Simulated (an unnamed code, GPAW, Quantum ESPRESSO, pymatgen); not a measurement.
# GePt: is the PBE cell converged?, part 2 of 2

A determination of GePt (Acta Crystallographica B (24,1968-38,1982) 29 1991 1973; from the Crystallography Open Database) has the symmetry Pnma by its coordinates and, in the standard setting, a = 5.7190 Å, b = 3.6970 Å, c = 6.0840 Å; the temperature isn't stated. Of 1 other database entry left by a screen for date, conditions and known doubts (one for each paper, copies merged, outliers from papers on other subjects dropped), 1 agrees within 0.3 % on the edges; its volume differs by +0.4 %. The paper may order the axes otherwise. The calculations give a static lattice, without the thermal and zero-point expansion that the measured cell holds, so a cell somewhat smaller than measured can be the better one. The base settings aren't converged: a denser mesh moves the PBE edges by up to 0.22 %. Before PBE is judged against this, how far do numerical settings and the program move its result?

Plane-wave DFT relaxations.

So far. Step 4 (PBE, cutoff 600 eV): PBE, cutoff 600 eV: volume error +5.0 %, against +5.0 % for PBE; the edges move by 0.02 % at most. Step 5 (PBE, k-mesh 8×12×8): PBE, k-mesh 8×12×8: volume error +5.0 %, against +5.0 % for PBE; the edges move by 0.22 % at most.

## Step 6: PBE, smearing 0.01 eV

Level of this step: DFT, PBE, plane waves, PAW files of the set soft_1, scalar-relativistic, no spin, cell and ions relaxed at zero pressure, no thermal or zero-point expansion; PAW set soft_1 (unnamed code).

This run takes the base input with another smearing width, since occupation smearing acts like an electronic temperature.

The input, input.yaml:

```yaml
crystal:
  lattice:
    - [5.719, 0.0, 0.0]
    - [0.0, 3.697, 0.0]
    - [0.0, 0.0, 6.084]
  atoms:
    - { symbol: Ge, position: [0.185, 0.25, 0.59] }
    - { symbol: Ge, position: [0.315, 0.75, 0.09] }
    - { symbol: Ge, position: [0.685, 0.25, 0.91] }
    - { symbol: Ge, position: [0.815, 0.75, 0.41] }
    - { symbol: Pt, position: [0.9995, 0.25, 0.1908] }
    - { symbol: Pt, position: [0.5005, 0.75, 0.6908] }
    - { symbol: Pt, position: [0.4995, 0.25, 0.3092] }
    - { symbol: Pt, position: [0.0005, 0.75, 0.8092] }
kpoints:
  mp_grid: { grid: [6, 9, 6] }
scf:
  occupations: { method: fermi_dirac, width: 0.01 }
hamiltonian:
  xc: pbe
  pseudopotentials: { kind: paw, paw: { folder: soft_1 } }
relax:
  f_tol: 0.01
  max_steps: 60
  cell: { stress_tol: 0.02 }
output:
  forces: true
  stress: true
```

On the command line:

```
$ dft run input.yaml --threads 4 --pin off --max-ram 16384MiB --backend cpu --events-out ev --progress --plain --runs-dir out
```

Numbers of over 12 decimals in the logs are rounded to 6 here.

Log:

```text
[...]
Crystal: 8 atoms, lattice volume = 128.635 Å³
Basis set: ecut = 420 eV, 2527 PW (Γ), exchange–correlation on 80×50×90 points (8 copies of the dense FFT grid, shifted against one another)
Bands: 77, of which v1, the nominal top of the filled ones, is band 64 counted from 1 (63 counted from 0)
Symmetry: 8 space group operations
[...]
k-points: 80 of 324
[...]
atoms:
    - { symbol: Ge, position: [0.186765, 0.250000, 0.588055] }
    - { symbol: Ge, position: [0.313235, 0.750000, 0.088055] }
    - { symbol: Ge, position: [0.686765, 0.250000, 0.911945] }
    - { symbol: Ge, position: [0.813235, 0.750000, 0.411945] }
    - { symbol: Pt, position: [0.997746, 0.250000, 0.192747] }
    - { symbol: Pt, position: [0.502254, 0.750000, 0.692747] }
    - { symbol: Pt, position: [0.497746, 0.250000, 0.307253] }
    - { symbol: Pt, position: [0.00225377, 0.750000, 0.807253] }
[key lines of the parts left out:]
SCF converged after 8 iterations
Free energy (F): -67282.520735 eV
Fermi energy:    16.914166 eV
P = ⅓ Tr σ = 0.0004 GPa (0.004 kbar)
```

Elapsed: 1.7 min, on 4 threads of Arm Neoverse V1, shared host; peak memory 1 GiB.

Conventional cell: a = 5.8234 Å (+1.82 %), b = 3.7480 Å (+1.38 %), c = 6.1873 Å (+1.70 %); volume 16.881 Å³ an atom.

PBE, smearing 0.01 eV: volume error +5.0 %, against +5.0 % for PBE; the edges move by 0.03 % at most.

## Step 7: PBE (QE, GBRV)

Another program, Quantum ESPRESSO, with other potentials tests how much of the PBE result belongs to the implementation.

The input, pw.in:

```
&control
  calculation = 'vc-relax'
  pseudo_dir = './'
  outdir = './tmp'
  disk_io = 'none'
  tstress = .true.
  tprnfor = .true.
  forc_conv_thr = 3.89e-04
  etot_conv_thr = 1.0e-4
  nstep = 60
/
&system
  ibrav = 0
  nat = 8
  ntyp = 2
  ecutwfc = 40
  ecutrho = 240
  occupations = 'smearing'
  smearing = 'fd'
  degauss = 0.00367
/
&electrons
  conv_thr = 4.0e-08
  mixing_beta = 0.4
  electron_maxstep = 120
/
&ions
/
&cell
  press_conv_thr = 0.15
/
ATOMIC_SPECIES
  Ge 72.630 ge_pbe_v1.4.uspp.F.UPF
  Pt 195.084 pt_pbe_v1.4.uspp.F.UPF
CELL_PARAMETERS angstrom
  5.71900000 0.00000000 0.00000000
  0.00000000 3.69700000 0.00000000
  0.00000000 0.00000000 6.08400000
ATOMIC_POSITIONS crystal
  Ge 0.18500000 0.25000000 0.59000000
  Ge 0.31500000 0.75000000 0.09000000
  Ge 0.68500000 0.25000000 0.91000000
  Ge 0.81500000 0.75000000 0.41000000
  Pt 0.99950000 0.25000000 0.19080000
  Pt 0.50050000 0.75000000 0.69080000
  Pt 0.49950000 0.25000000 0.30920000
  Pt 0.00050000 0.75000000 0.80920000
K_POINTS automatic
  6 9 6 0 0 0
```

On the command line:

```
$ OMP_NUM_THREADS=1 mpirun -n 4 pw.x -nk 4 -in pw.in > pw.x.log
```

Log:

```text
Program PWSCF v.7.5 starts

     This program is part of the open-source Quantum ESPRESSO suite
     for quantum simulation of materials; please cite
         "P. Giannozzi et al., J. Phys.:Condens. Matter 21 395502 (2009);
         "P. Giannozzi et al., J. Phys.:Condens. Matter 29 465901 (2017);
         "P. Giannozzi et al., J. Chem. Phys. 152 154105 (2020);
          URL
     in publications or presentations arising from this work. More details at

[...]
0.00000000  -0.00000162   0.00000000            0.00       -0.24        0.00
   0.00000000   0.00000000  -0.00000238            0.00        0.00       -0.35

     Message from routine punch:
     Nothing written, as per user request (disk_io='none')

     [... timings left out ...]
=------------------------------------------------------------------------------=
   JOB DONE.
=------------------------------------------------------------------------------=
[key lines of the parts left out:]
!    total energy              =   -1697.65647155 Ry
the Fermi energy is    16.5781 ev
convergence has been achieved in  12 iterations
```

Conventional cell: a = 5.8152 Å (+1.68 %), b = 3.7429 Å (+1.24 %), c = 6.1744 Å (+1.49 %); volume 16.798 Å³ an atom.

PBE (QE, GBRV): volume error +4.5 %, against +5.0 % for PBE; the edges move by 0.18 % at most.

## Step 8: All runs together

```tsv
run	Δa (%)	Δb (%)	Δc (%)	ΔV (%)	largest atom shift from the start (Å)	wall time
PBE	+1.84	+1.41	+1.66	+5.0	0.016	2.1 min
PBE, cutoff 300 eV	+1.87	+1.59	+1.78	+5.3	0.016	2.6 min
PBE, cutoff 600 eV	+1.84	+1.38	+1.66	+5.0	0.017	1.7 min
PBE, k-mesh 8×12×8	+1.75	+1.63	+1.50	+5.0	0.014	3 min
PBE, smearing 0.01 eV	+1.82	+1.38	+1.70	+5.0	0.016	1.7 min
PBE (QE, GBRV)	+1.68	+1.24	+1.49	+4.5	0.014	-
```

Shifts are changes of fractional coordinates times the final cell. The unnamed code times are on 4 threads of Arm Neoverse V1, shared host.

## Step 9: Summary of results

```
measured volume                  : 16.079 Å³ an atom
PBE, base settings               : 16.882 Å³ an atom (+5.0 %)
range over the runs of the table : +4.5 to +5.3 %
```

Among the runs of the table, settings and programs move the PBE volume by 0.5 points at most (PBE (QE, GBRV)) and single edges by 0.22 %, against a volume error of +5.0 % in the base run. A denser mesh and a higher cutoff move no edge by more than 0.23 %, so the base run isn't converged beyond that, and a plateau wasn't shown. Across programs and their potentials the volume differs by -0.5 points (PBE (QE, GBRV)); their own cutoffs and meshes weren't tested, so this compares set-ups and not programs. Thermal and zero-point motion add to the measured volume, from a few tenths of a percent in stiff or open networks to a few percent in soft salts, soft metals and crystals of the lightest elements. A static lattice lacks it, so the fair target lies below the measured volume, by an amount that wasn't calculated. The other entries differ from the reference by up to 0.4 % in volume. No run shown here has spin-orbit coupling, which can matter for elements this heavy. The series held 19 more runs that this account leaves out, of which 6 used unsound settings on purpose and 1 other didn't finish. Their results may lie outside the ranges given here.

[Logs are printed without paths, hosts, clocks, repeated set-up lines and the standing remarks that a program may print on its own settings, such as how far it seeks lower states.]

[Hosts, paths, dates, database ids (printed as entryN), source tags and the programs' standing remarks are cut or masked in the printed files.]

[Quantum ESPRESSO's closing line is left out.]
